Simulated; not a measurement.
# Angle-resolved view of the (100) face of CsCl-type YZn (slab Y3Zn4), part 2 of 3

Aim: the bands that angle-resolved photoemission would see on the (100) face of CsCl-type YZn (slab Y3Zn4), and the vacuum level.

DFT, LDA, plane-wave PAW, default files, scalar-relativistic (the session's first sound run).

So far, work function, upper face (eV): step 3 (relaxing the atoms) 4.56.

## Step 4: Layer-resolved bands, DOS and potential

The main run: bands along the zone's path, each state's share in the top and middle regions, the DOS and the planar potential.

The input, input.yaml:

```yaml
crystal:
  lattice:
    - [3.56, 0.0, 0.0]
    - [0.0, 3.56, 0.0]
    - [0.0, 0.0, 23.68]
  atoms:
    - { symbol: Zn, position: [0.5, 0.5, 0.7120068377] }
    - { symbol: "Y", position: [1.0, 1.0, 0.6463624282] }
    - { symbol: Zn, position: [0.5, 0.5, 0.575168919] }
    - { symbol: "Y", position: [1.0, 1.0, 0.5] }
    - { symbol: Zn, position: [0.5, 0.5, 0.424831081] }
    - { symbol: "Y", position: [1.0, 1.0, 0.3536375718] }
    - { symbol: Zn, position: [0.5, 0.5, 0.2879931623] }
kpoints:
  mp_grid: { grid: [10, 10, 1] }
scf:
  occupations: { method: fermi_dirac, width: 0.05 }
  n_extra_bands: 11
hamiltonian:
  xc: lda
  pseudopotentials: { kind: paw }
output:
  forces: true
  write_potential: true
  volumetric_format: []
  efg: { contact_densities: true }
  dos:
    projected: true
    de: 0.05
    e_range: [-30, 12]
    method: { smearing: { sigma: 0.15, scheme: gaussian } }
  eigenstates:
    kpoints:
      - [0.5, 0.5, 0.0]
      - [0.475, 0.475, 0.0]
      - [0.45, 0.45, 0.0]
      - [0.425, 0.425, 0.0]
      - [0.4, 0.4, 0.0]
      - [0.375, 0.375, 0.0]
      # [... 40 more points ...]
      - [0.5, 0.42857143, 0.0]
      - [0.5, 0.46428571, 0.0]
    e_range: [-8.0, 4.0]
    unfold:
      supercell_matrix: [[1, 0, 0], [0, 1, 0], [0, 0, 1]]
      layers:
        axis: 3
        edges: [0.119074, 0.389235, 0.398758, 0.601242, 0.610765, 0.880926]
```

Command:

```
> dft run input.yaml --threads 4 --pin off --max-ram 8192MiB --backend cpu --events-out ev --progress --plain --runs-dir out
```

Numbers of over 12 decimals in the logs are rounded to 6 here.

Output:

```text
[...]
Crystal: 7 atoms, lattice volume = 300.111 Å³
Basis set: ecut = 420 eV, 5843 PW (Γ)
Bands: 52, of which v1, the nominal top of the filled ones, is band 41 counted from 1 (40 counted from 0)
Symmetry: 16 space group operations
[...]
k-points: 21 of 100
[...]
SCF iter   1: F=—  HF=-24221.664311 eV  |F-HF|=—  |Δ(HF+E_count)|=         —  Δρ=4.16e-3  dr2=2.77e-1  ethr=1.77e-3  ⟨swp⟩=9.0  Hψ=5255  notcnv=0  defer=6
[...]
SCF iter   9: F=-24221.652322 eV  HF=-24221.652322 eV  |F-HF|=3.23e-8  |Δ(HF+E_count)|=   3.15e-8  Δρ=2.99e-6  dr2=5.91e-8  ethr=1.23e-10  ⟨swp⟩=17.2  Hψ=8635  notcnv=0
SCF 1 converged in 9 iterations: F = -24221.652322 eV  dr2 = 5.91e-8
[...]
SCF converged after 9 iterations
Free energy (F): -24221.652322 eV
[...]
Internal energy: -24221.579393 eV  (E = F + TS)
E sigma→0 (E₀):  -24221.615858 eV
Entropy (-TS):   -0.072929 eV (-10.418 meV/atom)
Fermi energy:    2.907586 eV
[...]
--- Forces (eV/Å), atoms counted from 1 ---
  atom   1  Zn     0.00000000     0.00000000     0.00771852
  atom   2  Y      0.00000000     0.00000000    -0.02228479
  atom   3  Zn    -0.00000000     0.00000000    -0.24610587
  atom   4  Y      0.00000000    -0.00000000     0.00000000
  atom   5  Zn     0.00000000     0.00000000     0.24610587
  atom   6  Y     -0.00000000     0.00000000     0.02228479
  atom   7  Zn    -0.00000000     0.00000000    -0.00771852
  max |Σ_I F_I| component: 5.20e-17 eV/Å
[...]
atom   1  Zn V_zz =    +1.561027   η = 0.0000   by run symmetry: allowed
            electrostatic potential = -3937.162162 V   contact ρ = 165775.403157 e/Å³
  atom   2  Y  V_zz =    +0.871737   η = 0.0000   by run symmetry: allowed
            electrostatic potential = -5708.246896 V   contact ρ = 441937.312531 e/Å³
  atom   3  Zn V_zz =    -0.707430   η = 0.0000   by run symmetry: allowed
            electrostatic potential = -3937.242509 V   contact ρ = 165767.874659 e/Å³
  atom   4  Y  V_zz =    +0.817398   η = 0.0000   by run symmetry: allowed
            electrostatic potential = -5708.170378 V   contact ρ = 441935.828076 e/Å³
  atom   5  Zn V_zz =    -0.707430   η = 0.0000   by run symmetry: allowed
            electrostatic potential = -3937.242509 V   contact ρ = 165767.874659 e/Å³
  atom   6  Y  V_zz =    +0.871737   η = 0.0000   by run symmetry: allowed
            electrostatic potential = -5708.246896 V   contact ρ = 441937.312531 e/Å³
  atom   7  Zn V_zz =    +1.561027   η = 0.0000   by run symmetry: allowed
            electrostatic potential = -3937.162162 V   contact ρ = 165775.403157 e/Å³
--- Band table (eV; the first three rows and the last of 21) ---
  k-point 0: bands = [... 37 lower, 1.9681, 2.7322, 2.8773, 3.0044, 3.2404, 4.4394, 4.4394, 5.1571, ... 7 higher]
  k-point 1: bands = [... 37 lower, 2.0686, 2.7849, 2.8642, 3.0190, 3.3149, 4.2368, 4.5329, 4.7372, ... 7 higher]
  k-point 2: bands = [... 37 lower, 2.3341, 2.5697, 2.8673, 2.9374, 3.3782, 3.8656, 4.3048, 4.7855, ... 7 higher]
  k-point 20: bands = [... 37 lower, 1.8155, 1.8155, 2.4659, 2.8934, 2.8934, 3.1620, 3.1620, 3.4774, ... 7 higher]
```

Elapsed: 12 s, on 4 threads of AMD EPYC 7B13 (Zen 3), shared host; peak memory 1 GiB.

This step gave:

```yaml
free_energy: -24221.6523 eV
energy_at_zero_smearing: -24221.6159 eV
smearing_term_ts: 0.07293 eV
fermi_energy: 2.908 eV
share_of_occupied_states_in_no_projected_shell: 0.0186 of the occupied states in the window
dos_at_the_fermi_level: 8.536 states/eV/cell
work_function_upper_face: 4.522 eV
work_function_lower_face: 4.522 eV
```

A(k,E), total over k along the path and E. Zero: Fermi level.

Ten even steps from '0' (0.3 eV⁻¹) to '9' (22.6 eV⁻¹), each cell a mean:
```
000011111110001111111111111000
000111111111110111100000011000
000111111111111111111100100000
001001111000000000011111000000
110000111000000000011111100001
111111111111111111111110000011
110001121111111110000001001111
001111100000000000000000111100
111110000000000000000000000111
100000000000000000000000000001
000000000000000000000000000000
000000000000000000000000000000
000000000000000000000110100000
000000000000000000011110000000
000000000000000000001111100000
000000000000000000000000000000
000000000000000000000000000000
000000000000000000000000000000
000000001100000110000000000000
222222222222222222122222222222
999999999999999999999999999999
333333333333333333333333333333
```
Columns: k along the path (Å⁻¹) from 0 to 3.01; rows upwards: E (eV) from -7.7 to 2.86.

A(k,E), top over k along the path and E. Zero: Fermi level.

Ten even steps from '_' (0.08 eV⁻¹) to '@' (5.46 eV⁻¹), each cell a mean:
```
______..::::..................::::::::::::::::::::::..______
______..........................................__....______
______................______............................____
____..____........__________________....::::::..______..____
......____....::....____________..____..........________....
::::................................::..........______..::::
::::..____..........................__________........::::::
__............__________________....__________....::::..____
....__..____________________________..__________________....
____________________________________________________________
____________________________________________________________
____________________________________________________________
________..________________________________..........________
__________..__________________________..........____________
......______________________________..________________......
____________________________________________________________
____________________________________________________________
____________________________________________________________
________________......______......__________________________
..................::::::::::::::............................
@@@@@@@@@@@@@@@@@@@@@@@@@@@@@@@@@@@@@@@@@@@@@@@@@@@@@@@@@@@@
============================================================
```
Columns: k along the path (Å⁻¹) from 0 to 3.01; rows upwards: E (eV) from -7.7 to 2.86.

A(k,E), middle over k along the path and E. Zero: Fermi level.

Ten even steps from '_' (0.1 eV⁻¹) to '@' (11.4 eV⁻¹), each cell a mean:
```
________..........__________________........________..______
________........________________....________________________
________........................__....______________________
______________________________________........______________
________________________________________........____________
..______________................__............____________..
__________....::..................__________________________
____......::..______________________________________________
..........____________________________________________......
....________________________________________________........
____________________________________________________________
____________________________________________________________
____________________________________________________________
____________________________________________________________
________________________________________..........__________
____________________________________________________________
____________________________________________________________
____________________________________________________________
________________..______________..__________________________
::::::::::::::::::::::::::::::::::::::::::::::::::::::::::::
%%%%@@@@@@@@@@@@@@@@@@@@@@@@@@@@@@@@@@@@@@@@@@@@@@@@@@@@%%%%
::::::::::::::::::::::::::::::::::::::::::::::::::::::::::::
```
Columns: k along the path (Å⁻¹) from 0 to 3.01; rows upwards: E (eV) from -7.7 to 2.86.

Peaks of A(k,E) at the labelled points: for each region the eleven nearest the zero at most, each over 6 % of that point's highest, and the highest may be left out; weight and spread sum the levels within three half widths or 0.3 eV, so near peaks share levels. Peaks of the spectral function, the first 40 of 70 rows:

| point | weight on | E (eV) | A (1/eV) | weight near the peak | rms spread of levels (eV) |
| --- | --- | --- | --- | --- | --- |
| M | total | -7.1 | 25.67 | 20 | 0.117 |
| M | total | -2.78 | 1.963 | 1 | 0 |
| M | total | -1.74 | 3.729 | 2 | 0 |
| M | total | -1.1 | 3.895 | 2 | 0 |
| M | total | 0.22 | 5.318 | 6 | 0.296 |
| M | total | 2 | 2.036 | 2 | 0.28 |
| M | total | 2.56 | 2.038 | 2 | 0.28 |
| M | top | -7.14 | 6.912 | 5.089 | 0.097 |
| M | top | -3.9 | 0.824 | 0.637 | 0.134 |
| M | top | -2.78 | 0.421 | 0.208 | 0 |
| M | top | -1.74 | 0.524 | 0.239 | 0 |
| M | top | -1.08 | 0.912 | 0.466 | 0 |
| M | top | 0.02 | 2.014 | 1.972 | 0.251 |
| M | top | 2 | 0.585 | 0.616 | 0.279 |
| M | top | 2.56 | 0.655 | 0.616 | 0.279 |
| M | middle | -7.06 | 12.1 | 9.607 | 0.12 |
| M | middle | -4.14 | 0.964 | 0.639 | 0.123 |
| M | middle | -2.78 | 1.103 | 0.582 | 0 |
| M | middle | -1.74 | 2.456 | 1.397 | 0 |
| M | middle | -1.1 | 1.812 | 0.923 | 0 |
| M | middle | -0.44 | 1.095 | 0.686 | 0.205 |
| M | middle | 0.56 | 1.694 | 1.679 | 0.251 |
| M | middle | 2 | 0.744 | 0.696 | 0.28 |
| Γ | total | -7.08 | 28.66 | 21 | 0.092 |
| Γ | total | -5.18 | 2.06 | 1 | 0 |
| Γ | total | -3.96 | 1.83 | 1 | 0 |
| Γ | total | -2.12 | 1.798 | 1 | 0 |
| Γ | total | -0.94 | 2.003 | 1 | 0 |
| Γ | total | 0 | 4.389 | 4 | 0.187 |
| Γ | total | 1.54 | 3.667 | 2 | 0 |
| Γ | total | 2.26 | 3.821 | 2 | 0 |
| Γ | top | -7.12 | 7.363 | 5.257 | 0.083 |
| Γ | top | -5.18 | 0.624 | 0.317 | 0 |
| Γ | top | -3.96 | 0.498 | 0.272 | 0 |
| Γ | top | -2.12 | 0.591 | 0.334 | 0 |
| Γ | top | -0.94 | 0.704 | 0.373 | 0 |
| Γ | top | 0.06 | 1.351 | 1.087 | 0.154 |
| Γ | top | 1.54 | 0.667 | 0.317 | 0 |
| Γ | top | 2.26 | 1.3 | 0.699 | 0 |
| Γ | middle | -7.02 | 14.62 | 10.46 | 0.119 |

The DOS has structure finer than the step of the table below, so its rows give means over 1 eV, whole bins alone (the curve runs from -24.7 to 2.62 eV). Peaks (eV: height): total -22.5: 38.2, -7.1: 112; Zn 3d -7.1: 110; Y 4d -0.8: 3.80, 0.0: 6.06, 0.4: 5.20, 1.7: 5.43; Zn 4s -3.9: 2.39; Y 5s -4.8: 0.620, -1.5: 0.661, -0.8: 1.02, 2.0: 0.627.

* holds the states left over by the projection beside any projected weight of its own, shared among the starred shells. Table of DOS by E, zero at the Fermi level; means over each step; 7 of 8 lines; values in states/eV/cell:

| E (eV) | total | Zn 3d | Y 4d | Zn 4s | Y 5s | Zn 4p* | Y 5p* |
| --- | --- | --- | --- | --- | --- | --- | --- |
| -24 | 0 | 0 | 0 | 0 | 0 | 0 | 0 |
| -23 | 9.69 | 0.00837 | 0.0550 | 0.0649 | 0.0279 | 0 | 0 |
| -22 | 8.31 | 0.00695 | 0.0330 | 0.0150 | 0.0168 | 0 | 0 |
| -21 | 0 | 0 | 0 | 0 | 0 | 0 | 0 |
| -20 | 0 | 0 | 0 | 0 | 0 | 0 | 0 |
| -19 | 0 | 0 | 0 | 0 | 0 | 0 | 0 |
| -18 | 0 | 0 | 0 | 0 | 0 | 0 | 0 |
| -17 | 0 | 0 | 0 | 0 | 0 | 0 | 0 |
| -16 | 0 | 0 | 0 | 0 | 0 | 0 | 0 |
| -15 | 0 | 0 | 0 | 0 | 0 | 0 | 0 |
| -14 | 0 | 0 | 0 | 0 | 0 | 0 | 0 |
| -13 | 0 | 0 | 0 | 0 | 0 | 0 | 0 |
| -12 | 0 | 0 | 0 | 0 | 0 | 0 | 0 |
| -11 | 0 | 0 | 0 | 0 | 0 | 0 | 0 |
| -10 | 0 | 0 | 0 | 0 | 0 | 0 | 0 |
| -9 | 0 | 0 | 0 | 0 | 0 | 0 | 0 |
| -8 | 0.0829 | 0.0814 | 9.8e-4 | 1.2e-4 | 3.6e-4 | 2.0e-5 | 4.7e-5 |
| -7 | 40.1 | 39.4 | 0.310 | 0.142 | 0.191 | 0.0104 | 0.0306 |
| -6 | 0.936 | 0.0290 | 0.0298 | 0.410 | 0.443 | 0.00356 | 0.0205 |
| -5 | 1.69 | 0.0373 | 0.213 | 0.870 | 0.512 | 0.00946 | 0.0470 |
| -4 | 3.58 | 0.0864 | 1.14 | 1.99 | 0.252 | 0.0298 | 0.0778 |
| -3 | 1.62 | 0.0216 | 0.783 | 0.654 | 0.114 | 0.0211 | 0.0253 |
| -2 | 1.72 | 0.0195 | 0.905 | 0.201 | 0.466 | 0.0660 | 0.0617 |
| -1 | 4.36 | 0.0519 | 2.78 | 0.243 | 0.734 | 0.304 | 0.248 |
| 0 | 6.52 | 0.0667 | 4.49 | 0.246 | 0.159 | 0.876 | 0.680 |
| 1 | 4.16 | 0.0280 | 3.15 | 0.252 | 0.194 | 0.301 | 0.234 |
| 2 | 6.32 | 0.0433 | 4.47 | 0.373 | 0.502 | 0.527 | 0.404 |

Sums over each group's atoms; a table of it gives point samples, which can step over narrow peaks. Table of DOS of the group by E, zero at the Fermi level; 7 of 15 lines; values in states/eV:

| E (eV) | other layers: Zn 3d | layer 1: Zn 3d | layer 3: Zn 3d | layer 2: Y 4d | other layers: Y 4d | middle: Y 4d | other layers: Zn 4s |
| --- | --- | --- | --- | --- | --- | --- | --- |
| -24 | 0 | 0 | 0 | 0 | 0 | 0 | 0 |
| -22 | 1.2e-4 | 6.2e-5 | 6.1e-5 | 2.1e-4 | 2.1e-4 | 9.6e-5 | 5.5e-5 |
| -20 | 0 | 0 | 0 | 0 | 0 | 0 | 0 |
| -18 | 0 | 0 | 0 | 0 | 0 | 0 | 0 |
| -16 | 0 | 0 | 0 | 0 | 0 | 0 | 0 |
| -14 | 0 | 0 | 0 | 0 | 0 | 0 | 0 |
| -12 | 0 | 0 | 0 | 0 | 0 | 0 | 0 |
| -10 | 0 | 0 | 0 | 0 | 0 | 0 | 0 |
| -8 | 0 | 0 | 0 | 0 | 0 | 0 | 0 |
| -6 | 0.00869 | 0.00435 | 0.00434 | 0.00593 | 0.00593 | 0.00791 | 0.135 |
| -4 | 0.0467 | 0.0166 | 0.0302 | 0.462 | 0.462 | 0.331 | 1.09 |
| -2 | 0.00768 | 0.00407 | 0.00361 | 0.203 | 0.203 | 0.248 | 0.100 |
| 0 | 0.0466 | 0.0157 | 0.0309 | 1.95 | 1.95 | 1.84 | 0.100 |
| 2 | 0.0210 | 0.00925 | 0.0118 | 1.63 | 1.63 | 1.000 | 0.198 |

Simulated valence spectra by photon energy, shown to 13 eV, since a deeper line would dwarf them at some energies; the 100 % can be that line's tail at the edge; this run's widths, added to any smearing of the DOS itself: Gaussian 0.3 eV, Lorentzian 0.05 eV plus 0.08 an eV of depth. Table of intensity by binding energy, zero at the Fermi level; values in % of the maximum within 13 eV:

| binding energy (eV) | 21.2 eV | 40.8 eV | 1486.7 eV | 5950 eV |
| --- | --- | --- | --- | --- |
| -1.0 | 1.23 | 0.316 | 0.316 | 0.949 |
| -0.5 | 2.79 | 0.469 | 0.427 | 1.27 |
| 0.0 | 69.8 | 5.88 | 3.79 | 9.50 |
| 0.5 | 89.6 | 7.75 | 5.21 | 17.7 |
| 1.0 | 73.9 | 6.48 | 4.59 | 17.3 |
| 1.5 | 43.1 | 3.97 | 3.08 | 13.0 |
| 2.0 | 22.7 | 2.44 | 2.17 | 10.4 |
| 2.5 | 15.9 | 1.98 | 1.89 | 8.96 |
| 3.0 | 22.9 | 2.83 | 2.83 | 15.1 |
| 3.5 | 29.9 | 3.98 | 4.47 | 28.3 |
| 4.0 | 29.3 | 4.30 | 5.30 | 34.6 |
| 4.5 | 17.8 | 3.68 | 4.75 | 28.2 |
| 5.0 | 9.23 | 3.72 | 4.65 | 21.4 |
| 5.5 | 7.19 | 5.30 | 6.06 | 17.9 |
| 6.0 | 9.98 | 10.4 | 11.1 | 20.2 |
| 6.5 | 27.0 | 31.7 | 33.2 | 38.8 |
| 7.0 | 77.6 | 94.8 | 95.9 | 96.5 |
| 7.5 | 43.3 | 54.3 | 52.8 | 53.1 |
| 8.0 | 12.1 | 15.0 | 14.7 | 15.8 |
| 8.5 | 5.16 | 6.31 | 6.27 | 7.47 |
| 9.0 | 2.86 | 3.48 | 3.51 | 4.76 |
| 9.5 | 1.83 | 2.24 | 2.29 | 3.59 |
| 10.0 | 1.28 | 1.59 | 1.65 | 3.01 |
| 10.5 | 0.948 | 1.21 | 1.28 | 2.72 |
| 11.0 | 0.733 | 0.971 | 1.05 | 2.59 |
| 11.5 | - | 0.816 | 0.904 | 2.57 |
| 12.0 | - | 0.713 | 0.810 | 2.61 |
| 12.5 | - | 0.644 | 0.752 | 2.72 |

Maxima picked by a test of local sharpness, so broad peaks and shoulders can be missing; peaks within 0.45 eV of a curve's cut are left out. Valence peaks, by row:

| photon energy (eV) | binding energy (eV) | height (% of the maximum within 13 eV) | main shell | its share (%) |
| --- | --- | --- | --- | --- |
| 21.2 | 7.1 | 81.16 | Zn 3d | 90.75 |
| 21.2 | 3.7 | 30.78 | Y 4d | 95.72 |
| 21.2 | 0.7 | 93.49 | Y 4d | 98.58 |
| 21.2 | 0.15 | 100 | Y 4d | 98.51 |
| 40.8 | 22.5 | 25.54 | Y 4p | 99.46 |
| 40.8 | 7.1 | 100 | Zn 3d | 99.24 |
| 40.8 | 0.7 | 8.122 | Y 4d | 89.78 |
| 40.8 | 0.2 | 8.358 | Y 4d | 92.19 |
| 1487 | 22.5 | 37.6 | Y 4p | 99.62 |
| 1487 | 7.1 | 100 | Zn 3d | 99.22 |
| 1487 | 4 | 5.31 | Zn 4s | 44.74 |
| 1487 | 0.7 | 5.593 | Y 4d | 69.36 |
| 5950 | 22.5 | 251.3 | Y 4p | 99.73 |
| 5950 | 7.1 | 100 | Zn 3d | 94.51 |
| 5950 | 3.95 | 34.78 | Zn 4s | 82.1 |
| 5950 | 0.75 | 20.77 | Y 5s | 36.11 |

The planar mean, electrostatic potential oscillates, so the rows of the table below give means over windows of 1.48 Å about each position, cut where the curve ends. Its maxima inside the range that stand out by 2 % of the span (Å: eV): 7.4: -5.29, 9.3: -3.66, 10.8: -2.81, 12.9: -2.81, 14.4: -3.66, 16.3: -5.29. Its minima: 7.0: -6.04, 8.3: -11.4, 10.1: -5.72, 11.8: -11.3, 13.6: -5.72, 15.4: -11.4, 16.7: -6.04.

From the Fermi level. The planar mean, electrostatic potential by z; means over each step:

| z (Å) | planar mean, electrostatic potential (eV) |
| --- | --- |
| 0.74 | 4.52 |
| 2.22 | 4.52 |
| 3.70 | 4.51 |
| 5.18 | 3.88 |
| 6.66 | -3.69 |
| 8.14 | -8.99 |
| 9.62 | -5.04 |
| 11.10 | -6.17 |
| 12.58 | -6.17 |
| 14.06 | -5.04 |
| 15.54 | -8.99 |
| 17.02 | -3.69 |
| 18.50 | 3.88 |
| 19.98 | 4.51 |
| 21.46 | 4.52 |
| 22.94 | 4.52 |

Shapes are the site's partial DOS without matrix elements, which overweights lines from ligand s bands. Intensity against emission energy less the core level's binding energy, zero at the Fermi level; read off at these points; values in % of the unpolarised maximum:

| emission energy less the core level's binding energy (eV) | Zn L-alpha | Y L-beta2 |
| --- | --- | --- |
| -24.0 | 0.157 | 0.821 |
| -23.0 | 0.186 | 1.19 |
| -22.0 | 0.208 | 1.19 |
| -21.0 | 0.227 | 0.881 |
| -20.0 | 0.258 | 0.690 |
| -19.0 | 0.300 | 0.622 |
| -18.0 | 0.356 | 0.622 |
| -17.0 | 0.431 | 0.661 |
| -16.0 | 0.532 | 0.733 |
| -15.0 | 0.674 | 0.836 |
| -14.0 | 0.882 | 0.980 |
| -13.0 | 1.20 | 1.18 |
| -12.0 | 1.74 | 1.46 |
| -11.0 | 2.73 | 1.89 |
| -10.0 | 4.88 | 2.59 |
| -9.0 | 11.0 | 3.93 |
| -8.0 | 38.5 | 7.00 |
| -7.0 | 98.5 | 11.1 |
| -6.0 | 29.8 | 13.6 |
| -5.0 | 9.47 | 23.8 |
| -4.0 | 4.65 | 41.2 |
| -3.0 | 2.66 | 47.5 |
| -2.0 | 1.75 | 61.6 |
| -1.0 | 1.36 | 95.4 |
| -0.7 | 1.28 | 99.9 |
| 0.0 | 1.01 | 78.3 |
| 1.0 | 0.673 | 27.9 |

(Part 2 of 3 ends here.)

[Logs are printed without paths, hosts, clocks, repeated set-up lines and the standing remarks that a program may print on its own settings, such as how far it seeks lower states.]

[Hosts, paths, dates, database ids (printed as entryN), source tags and the programs' standing remarks are cut or masked in the printed files.]

[Maps of the electrostatic potential energy from the program leave out the sawtooth potential of an applied field or a dipole correction, so their vacuum need not be flat; work functions include it.]
